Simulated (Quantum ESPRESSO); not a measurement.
# NdAl: cost and accuracy of the plane-wave cutoff

Aim: see how far moments and order energies of NdAl move with the plane-wave cutoff, and what each rung costs.

Program: Quantum ESPRESSO 7.5. Level of theory: PBE with U = 4.8 eV on Nd f (atomic projectors); plane waves with SSSP 1.3 efficiency PBE potentials, no spin-orbit coupling (settings of the first rung). Results are calculated unless marked as measured.

## 1. The structure

Symmetry: Pm-3m, No. 221, cubic system. Conventional cell: a = 3.730 Å, b = 3.730 Å, c = 3.730 Å, α = 90.00°, β = 90.00°, γ = 90.00°. Nearest to Nd lie 8 Al at 3.23 Å. Nearest to Al lie 8 Nd at 3.23 Å. Farther neighbours are not listed.

The cell comes from the Crystallography Open Database.

## 2. Rung 1, start ferro +

Input file pw.in:

```
&CONTROL
  calculation = 'scf'
  prefix = 'pwscf'
  outdir = './tmp'
  pseudo_dir = './pseudo'
  disk_io = 'nowf'
  tprnfor = .true.
  tstress = .true.
/
&SYSTEM
  ibrav = 0
  nat = 2
  ntyp = 2
  ecutwfc = 22
  ecutrho = 180
  nbnd = 16
  occupations = 'smearing'
  smearing = 'fd'
  degauss = 0.00367493
  nspin = 2
  starting_magnetization(1) = 0.2143
  starting_magnetization(2) = 0
/
&ELECTRONS
  conv_thr = 4d-09
  electron_maxstep = 150
  mixing_beta = 0.3
/
ATOMIC_SPECIES
Nd    144.2420 Nd.paw.z_14.atompaw.wentzcovitch.v1.2.upf
Al     26.9815 Al.pbe-n-kjpaw_psl.1.0.0.UPF
CELL_PARAMETERS angstrom
   3.7300000000    0.0000000000    0.0000000000
   0.0000000000    3.7300000000    0.0000000000
   0.0000000000    0.0000000000    3.7300000000
ATOMIC_POSITIONS crystal
Nd      0.5000000000    0.5000000000    0.5000000000
Al      0.0000000000    0.0000000000    0.0000000000
K_POINTS automatic
8 8 8 0 0 0
HUBBARD {atomic}
U Nd-4f 4.8000
```

Command:

```bash
$ OMP_NUM_THREADS=1 mpirun -n 2 pw.x -nk 2 -in pw.in > pw.out
```

The program printed:

```text
Program PWSCF v.7.5 starts

     file Nd.paw.z_14.atompaw.wentzcovitch.v1.2.upf: wavefunction(s)  6S 0P 5D 0D 0F renormalized
     file Al.pbe-n-kjpaw_psl.1.0.0.UPF: wavefunction(s)  3S 3P renormalized
     Message from routine setup:
     using ibrav=0 with symmetry is DISCOURAGED, use correct ibrav instead

     K-points division:     npool     =       2
     Subspace diagonalization in iterative solution of the eigenvalue problem:

     bravais-lattice index     =            0
     lattice parameter (alat)  =       7.0487  a.u.
     unit-cell volume          =     350.2056 (a.u.)^3
     number of atoms/cell      =            2
     number of atomic types    =            2
     number of electrons       =        17.00
     number of Kohn-Sham states=           16
     kinetic-energy cutoff     =      22.0000  Ry
     charge density cutoff     =     180.0000  Ry
     scf convergence threshold =      4.0E-09
     mixing beta               =       0.3000
     number of iterations used =            8  plain     mixing
     Exchange-correlation= SLA  PW   PBX  PBC
                           (   1   4   3   4   0   0   0)
     Hubbard projectors: atomic
     Hubbard parameters of DFT+U (Dudarev formulation) in eV:
     U(Nd-4f) =  4.8000

     Internal variables: lda_plus_u =T, lda_plus_u_kind = 0

     Internal variables: orbital_resolved =F, hub_pot_fix =F, apply_U = F

     celldm(1)=   7.048678  celldm(2)=   0.000000  celldm(3)=   0.000000
     celldm(4)=   0.000000  celldm(5)=   0.000000  celldm(6)=   0.000000

     crystal axes: (cart. coord. in units of alat)
               a(1) = (   1.000000   0.000000   0.000000 )
               a(2) = (   0.000000   1.000000   0.000000 )
               a(3) = (   0.000000   0.000000   1.000000 )

     reciprocal axes: (cart. coord. in units 2 pi/alat)
               b(1) = (  1.000000  0.000000  0.000000 )
               b(2) = (  0.000000  1.000000  0.000000 )
               b(3) = (  0.000000  0.000000  1.000000 )

     PseudoPot. # 1 for Nd read from file:
     Nd.paw.z_14.atompaw.wentzcovitch.v1.2.upf
     Pseudo is Projector augmented-wave + core cor, Zval = 14.0

     PseudoPot. # 2 for Al read from file:
     Al.pbe-n-kjpaw_psl.1.0.0.UPF
     Pseudo is Projector augmented-wave + core cor, Zval =  3.0

     atomic species   valence    mass     pseudopotential
     Nd               14.00   144.24200     Nd( 1.00)
     Al                3.00    26.98150     Al( 1.00)

     Starting magnetic structure
     atomic species   magnetization
     Nd              0.214
     Al              0.000

     48 Sym. Ops., with inversion, found

   Cartesian axes

     site n.     atom                  positions (alat units)
         1        Nd     tau(   1) = (   0.5000000   0.5000000   0.5000000  )
         2        Al     tau(   2) = (   0.0000000   0.0000000   0.0000000  )

     number of k points=    35  Fermi-Dirac smearing, width (Ry)=  0.0037
                       cart. coord. in units 2pi/alat
        k(    1) = (   0.0000000   0.0000000   0.0000000), wk =   0.0019531
        k(    2) = (   0.0000000   0.0000000   0.1250000), wk =   0.0117188
        k(    3) = (   0.0000000   0.0000000   0.2500000), wk =   0.0117188
        k(    4) = (   0.0000000   0.0000000   0.3750000), wk =   0.0117188
        k(    5) = (   0.0000000   0.0000000  -0.5000000), wk =   0.0058594
        [... 30 further k-points ...]

     Dense  grid:    14243 G-vectors     FFT dimensions: (  32,  32,  32)

     Smooth grid:     4945 G-vectors     FFT dimensions: (  24,  24,  24)

     Generating pointlists ...
     new r_m :   0.3572 (alat units)  2.5180 (a.u.) for type    1
     new r_m :   0.3572 (alat units)  2.5180 (a.u.) for type    2

     Initial potential from superposition of free atoms

     starting charge      16.9915, renormalised to      17.0000

     STARTING HUBBARD OCCUPATIONS:

     =================== HUBBARD OCCUPATIONS ===================
     ------------------------ ATOM    1 ------------------------
     Tr[ns(  1)] (up, down, total) =   3.00000  0.00000  3.00000
     Atomic magnetic moment for atom   1 =   3.00000
     [... lines left out ...]
     Number of occupied Hubbard levels =    3.0000

     Atomic wfc used for Hubbard projectors are NOT orthogonalized

     Starting wfcs are   36 randomized atomic wfcs
     Checking if some PAW data can be deallocated...

     Self-consistent Calculation

     iteration #  1     ecut=    22.00 Ry     beta= 0.30
     Davidson diagonalization with overlap
     ethr =  1.00E-02,  avg # of iterations =  1.8

     =================== HUBBARD OCCUPATIONS ===================
     ------------------------ ATOM    1 ------------------------
     Tr[ns(  1)] (up, down, total) =   4.25230  0.02138  4.27369
     Atomic magnetic moment for atom   1 =   4.23092
     [... lines left out ...]
     Number of occupied Hubbard levels =    4.2737

     total energy              =    -576.46225094 Ry
     estimated scf accuracy    <       0.46007730 Ry

     total magnetization       =     4.48 Bohr mag/cell
     absolute magnetization    =     4.48 Bohr mag/cell

     iteration #  2     ecut=    22.00 Ry     beta= 0.30
     Davidson diagonalization with overlap
     ethr =  2.71E-03,  avg # of iterations =  2.8

     total energy              =    -576.52991580 Ry
     estimated scf accuracy    <       1.29041244 Ry

     total magnetization       =     2.85 Bohr mag/cell
     absolute magnetization    =     2.85 Bohr mag/cell

     [... further iterations left out ...]

     iteration # 18     ecut=    22.00 Ry     beta= 0.30
     Davidson diagonalization with overlap
     ethr =  1.31E-10,  avg # of iterations =  1.0

     total energy              =    -576.87233388 Ry
     estimated scf accuracy    <       0.00000004 Ry

     total magnetization       =     4.33 Bohr mag/cell
     absolute magnetization    =     4.33 Bohr mag/cell

     iteration # 19     ecut=    22.00 Ry     beta= 0.30
     Davidson diagonalization with overlap
     ethr =  1.31E-10,  avg # of iterations =  1.8

     Magnetic moment per site  (integrated on atomic sphere of radius R)
     atom   1 (R=0.357)  charge= 11.9753  magn=  3.7978
     atom   2 (R=0.357)  charge=  2.1907  magn=  0.1378

     End of self-consistent calculation

     =================== HUBBARD OCCUPATIONS ===================
     ------------------------ ATOM    1 ------------------------
     Tr[ns(  1)] (up, down, total) =   3.93732  0.01609  3.95341
     Atomic magnetic moment for atom   1 =   3.92124
     [... lines left out ...]
     Number of occupied Hubbard levels =    3.9534

     [... lines left out ...]
     the Fermi energy is     9.7129 ev

!    total energy              =    -576.87233389 Ry
     total all-electron energy =     -1023.015115 Ry
     estimated scf accuracy    <          1.6E-09 Ry
     smearing contrib. (-TS)   =      -0.00172824 Ry
     internal energy E=F+TS    =    -576.87060565 Ry

     The total energy is F=E-TS. E is the sum of the following terms:
     one-electron contribution =     -32.89968656 Ry
     hartree contribution      =      29.49998688 Ry
     xc contribution           =     -16.96887443 Ry
     ewald contribution        =     -92.07521811 Ry
     Hubbard energy            =       0.01884933 Ry
     one-center paw contrib.   =    -464.44566277 Ry

     total magnetization       =     4.33 Bohr mag/cell
     absolute magnetization    =     4.33 Bohr mag/cell

     convergence has been achieved in  19 iterations

     Forces acting on atoms (cartesian axes, Ry/au):

     atom    1 type  1   force =     0.00000000    0.00000000    0.00000000
     atom    2 type  2   force =     0.00000000    0.00000000    0.00000000

     Total force =     0.000000     Total SCF correction =     0.000000

     Computing stress (Cartesian axis) and pressure

          total   stress  (Ry/bohr**3)                   (kbar)     P=       18.70
   0.00012715   0.00000000   0.00000000           18.70        0.00        0.00
   0.00000000   0.00012715   0.00000000            0.00       18.70        0.00
   0.00000000   0.00000000   0.00012715            0.00        0.00       18.70

=------------------------------------------------------------------------------=
   JOB DONE.
=------------------------------------------------------------------------------=
```

Wall time 35 s (2 MPI ranks of Arm Neoverse V2, shared host); peak memory 0.3 GiB.

Spin moment in the atom's sphere by atom:

| atom | spin moment in the atom's sphere (μB) |
| --- | --- |
| Nd1 | 3.80 |
| Al2 | 0.14 |

This step gave:

* magnetization: 4.328 μB
* final state: ferromagnetic

## 3. Rung 1, start antiferro q=(0,1/2,1/2) +-

The wavevector q is in fractions of the reciprocal vectors of the crystal's primitive cell, as the cells of these inputs are built from it; moments change sign between cells as cos(2π q·R).

Input file pw.in:

```
&CONTROL
  calculation = 'scf'
  prefix = 'pwscf'
  outdir = './tmp'
  pseudo_dir = './pseudo'
  disk_io = 'nowf'
  tprnfor = .true.
  tstress = .true.
/
&SYSTEM
  ibrav = 0
  nat = 4
  ntyp = 3
  ecutwfc = 22
  ecutrho = 180
  nbnd = 25
  occupations = 'smearing'
  smearing = 'fd'
  degauss = 0.00367493
  nspin = 2
  starting_magnetization(1) = 0.2143
  starting_magnetization(2) = -0.2143
  starting_magnetization(3) = 0
/
&ELECTRONS
  conv_thr = 8d-09
  electron_maxstep = 150
  mixing_beta = 0.3
/
ATOMIC_SPECIES
Nd1   144.2420 Nd.paw.z_14.atompaw.wentzcovitch.v1.2.upf
Nd2   144.2420 Nd.paw.z_14.atompaw.wentzcovitch.v1.2.upf
Al     26.9815 Al.pbe-n-kjpaw_psl.1.0.0.UPF
CELL_PARAMETERS angstrom
   3.7300000000    0.0000000000    0.0000000000
   0.0000000000    7.4600000000    0.0000000000
   0.0000000000    3.7300000000    3.7300000000
ATOMIC_POSITIONS crystal
Nd1     0.5000000000    0.0000000000    0.5000000000
Nd2     0.5000000000    0.5000000000    0.5000000000
Al      0.0000000000    0.0000000000    0.0000000000
Al      0.0000000000    0.5000000000    0.0000000000
K_POINTS automatic
8 4 8 0 0 0
HUBBARD {atomic}
U Nd1-4f 4.8000
U Nd2-4f 4.8000
```

The program printed:

```text
     [... lines left out ...]
Program PWSCF v.7.5 starts
     [... lines left out ...]
     number of atoms/cell      =            4
     [... lines left out ...]
     number of electrons       =        34.00
     number of Kohn-Sham states=           25
     kinetic-energy cutoff     =      22.0000  Ry
     charge density cutoff     =     180.0000  Ry
     scf convergence threshold =      8.0E-09
     [... lines left out ...]
     16 Sym. Ops., with inversion, found ( 8 have fractional translation)
     [... lines left out ...]
     number of k points=    45  Fermi-Dirac smearing, width (Ry)=  0.0037
     [... lines left out ...]
     iteration #117     ecut=    22.00 Ry     beta= 0.30
     [... lines left out ...]
     Magnetic moment per site  (integrated on atomic sphere of radius R)
     atom   1 (R=0.357)  charge= 11.9713  magn=  3.7265
     atom   2 (R=0.357)  charge= 11.9714  magn= -3.7266
     atom   3 (R=0.357)  charge=  2.2006  magn= -0.0000
     atom   4 (R=0.357)  charge=  2.2006  magn=  0.0000
     [... lines left out ...]
     Tr[ns(  1)] (up, down, total) =   3.94408  0.01802  3.96210
     [... lines left out ...]
     Tr[ns(  2)] (up, down, total) =   0.01802  3.94417  3.96218
     [... lines left out ...]
     the Fermi energy is     9.7550 ev
!    total energy              =   -1153.73956285 Ry
     [... lines left out ...]
     estimated scf accuracy    <          6.7E-09 Ry
     smearing contrib. (-TS)   =      -0.00367753 Ry
     [... lines left out ...]
     total magnetization       =    -0.00 Bohr mag/cell
     absolute magnetization    =     8.05 Bohr mag/cell
     convergence has been achieved in 117 iterations
     [... lines left out ...]
     Total force =     0.000000     Total SCF correction =     0.000000
     [... lines left out ...]
          total   stress  (Ry/bohr**3)                   (kbar)     P=       20.73
     [... lines left out ...]
```

Run time: 10 min. Hardware: 2 MPI ranks; peak memory 0.48 GiB; 20 min of CPU time.

Spin moment in the atom's sphere by atom:

| atom | spin moment in the atom's sphere (μB) |
| --- | --- |
| Nd1 | 3.73 |
| Nd2 | -3.73 |
| Al3 | 0.00 |
| Al4 | 0.00 |

Read from the output:

| Quantity | Value |
| --- | --- |
| magnetization | 0 μB |
| final state | antiferromagnetic |

## 4. Rung 2, start ferro +

Input file pw.in:

```
&CONTROL
  calculation = 'scf'
  prefix = 'pwscf'
  outdir = './tmp'
  pseudo_dir = './pseudo'
  disk_io = 'nowf'
  tprnfor = .true.
  tstress = .true.
/
&SYSTEM
  ibrav = 0
  nat = 2
  ntyp = 2
  ecutwfc = 30
  ecutrho = 240
  nbnd = 16
  occupations = 'smearing'
  smearing = 'fd'
  degauss = 0.00367493
  nspin = 2
  starting_magnetization(1) = 0.2143
  starting_magnetization(2) = 0
/
&ELECTRONS
  conv_thr = 4d-09
  electron_maxstep = 150
  mixing_beta = 0.3
/
ATOMIC_SPECIES
Nd    144.2420 Nd.paw.z_14.atompaw.wentzcovitch.v1.2.upf
Al     26.9815 Al.pbe-n-kjpaw_psl.1.0.0.UPF
CELL_PARAMETERS angstrom
   3.7300000000    0.0000000000    0.0000000000
   0.0000000000    3.7300000000    0.0000000000
   0.0000000000    0.0000000000    3.7300000000
ATOMIC_POSITIONS crystal
Nd      0.5000000000    0.5000000000    0.5000000000
Al      0.0000000000    0.0000000000    0.0000000000
K_POINTS automatic
8 8 8 0 0 0
HUBBARD {atomic}
U Nd-4f 4.8000
```

The program printed:

```text
     [... lines left out ...]
Program PWSCF v.7.5 starts
     [... lines left out ...]
     number of atoms/cell      =            2
     [... lines left out ...]
     number of electrons       =        17.00
     number of Kohn-Sham states=           16
     kinetic-energy cutoff     =      30.0000  Ry
     charge density cutoff     =     240.0000  Ry
     scf convergence threshold =      4.0E-09
     [... lines left out ...]
     48 Sym. Ops., with inversion, found
     [... lines left out ...]
     number of k points=    35  Fermi-Dirac smearing, width (Ry)=  0.0037
     [... lines left out ...]
     iteration # 29     ecut=    30.00 Ry     beta= 0.30
     [... lines left out ...]
     Magnetic moment per site  (integrated on atomic sphere of radius R)
     atom   1 (R=0.357)  charge= 11.9613  magn=  3.7676
     atom   2 (R=0.357)  charge=  2.1907  magn=  0.1342
     [... lines left out ...]
     Tr[ns(  1)] (up, down, total) =   3.75717  0.01651  3.77368
     [... lines left out ...]
     the Fermi energy is     9.7295 ev
!    total energy              =    -576.85394227 Ry
     [... lines left out ...]
     estimated scf accuracy    <          1.0E-10 Ry
     smearing contrib. (-TS)   =      -0.00222058 Ry
     [... lines left out ...]
     total magnetization       =     4.30 Bohr mag/cell
     absolute magnetization    =     4.30 Bohr mag/cell
     convergence has been achieved in  29 iterations
     [... lines left out ...]
     Total force =     0.000000     Total SCF correction =     0.000000
     [... lines left out ...]
          total   stress  (Ry/bohr**3)                   (kbar)     P=       47.39
     [... lines left out ...]
```

Run time: 58 s. Hardware: 2 MPI ranks; peak memory 0.42 GiB.

Read from the output:

| Item | Value |
| --- | --- |
| magnetization | 4.298 μB |
| final state | ferromagnetic |
| largest moment | 3.768 μB |

## 5. Rung 2, start antiferro q=(0,1/2,1/2) +-

Input file pw.in:

```
&CONTROL
  calculation = 'scf'
  prefix = 'pwscf'
  outdir = './tmp'
  pseudo_dir = './pseudo'
  disk_io = 'nowf'
  tprnfor = .true.
  tstress = .true.
/
&SYSTEM
  ibrav = 0
  nat = 4
  ntyp = 3
  ecutwfc = 30
  ecutrho = 240
  nbnd = 25
  occupations = 'smearing'
  smearing = 'fd'
  degauss = 0.00367493
  nspin = 2
  starting_magnetization(1) = 0.2143
  starting_magnetization(2) = -0.2143
  starting_magnetization(3) = 0
/
&ELECTRONS
  conv_thr = 8d-09
  electron_maxstep = 150
  mixing_beta = 0.3
/
ATOMIC_SPECIES
Nd1   144.2420 Nd.paw.z_14.atompaw.wentzcovitch.v1.2.upf
Nd2   144.2420 Nd.paw.z_14.atompaw.wentzcovitch.v1.2.upf
Al     26.9815 Al.pbe-n-kjpaw_psl.1.0.0.UPF
CELL_PARAMETERS angstrom
   3.7300000000    0.0000000000    0.0000000000
   0.0000000000    7.4600000000    0.0000000000
   0.0000000000    3.7300000000    3.7300000000
ATOMIC_POSITIONS crystal
Nd1     0.5000000000    0.0000000000    0.5000000000
Nd2     0.5000000000    0.5000000000    0.5000000000
Al      0.0000000000    0.0000000000    0.0000000000
Al      0.0000000000    0.5000000000    0.0000000000
K_POINTS automatic
8 4 8 0 0 0
HUBBARD {atomic}
U Nd1-4f 4.8000
U Nd2-4f 4.8000
```

The program printed:

```text
     [... lines left out ...]
Program PWSCF v.7.5 starts
     [... lines left out ...]
     number of atoms/cell      =            4
     [... lines left out ...]
     number of electrons       =        34.00
     number of Kohn-Sham states=           25
     kinetic-energy cutoff     =      30.0000  Ry
     charge density cutoff     =     240.0000  Ry
     scf convergence threshold =      8.0E-09
     [... lines left out ...]
     16 Sym. Ops., with inversion, found ( 8 have fractional translation)
     [... lines left out ...]
     number of k points=    45  Fermi-Dirac smearing, width (Ry)=  0.0037
     [... lines left out ...]
     iteration # 42     ecut=    30.00 Ry     beta= 0.30
     [... lines left out ...]
     Magnetic moment per site  (integrated on atomic sphere of radius R)
     atom   1 (R=0.357)  charge= 11.9490  magn=  3.6726
     atom   2 (R=0.357)  charge= 11.9490  magn= -3.6724
     atom   3 (R=0.357)  charge=  2.1998  magn=  0.0000
     atom   4 (R=0.357)  charge=  2.1998  magn=  0.0000
     [... lines left out ...]
     Tr[ns(  1)] (up, down, total) =   3.73829  0.01850  3.75679
     [... lines left out ...]
     Tr[ns(  2)] (up, down, total) =   0.01850  3.73818  3.75668
     [... lines left out ...]
     the Fermi energy is     9.7858 ev
!    total energy              =   -1153.70333813 Ry
     [... lines left out ...]
     estimated scf accuracy    <          1.9E-09 Ry
     smearing contrib. (-TS)   =      -0.00525825 Ry
     [... lines left out ...]
     total magnetization       =     0.00 Bohr mag/cell
     absolute magnetization    =     7.92 Bohr mag/cell
     convergence has been achieved in  42 iterations
     [... lines left out ...]
     Total force =     0.000000     Total SCF correction =     0.000000
     [... lines left out ...]
          total   stress  (Ry/bohr**3)                   (kbar)     P=       48.65
     [... lines left out ...]
```

Elapsed: 5 min, on 2 MPI ranks; peak memory 0.67 GiB.

Read from the output:

```yaml
magnetization: 0 μB
final_state: antiferromagnetic
largest_moment: 3.673 μB
```

[end of part 1 of 2]

[Logs and program files are shortened in this print: banners, set-up blocks, solver, clock and traceback lines can be left out without a mark of their own.]

[Logs are printed without paths, hosts, clocks, repeated set-up lines and the standing remarks that a program may print on its own settings, such as how far it seeks lower states.]

[Hosts, paths, dates, database ids (printed as entryN), source tags and the programs' standing remarks are cut or masked in the printed files.]

[Where a cell is said to come from a database of computed structures, the database is the Materials Project.]
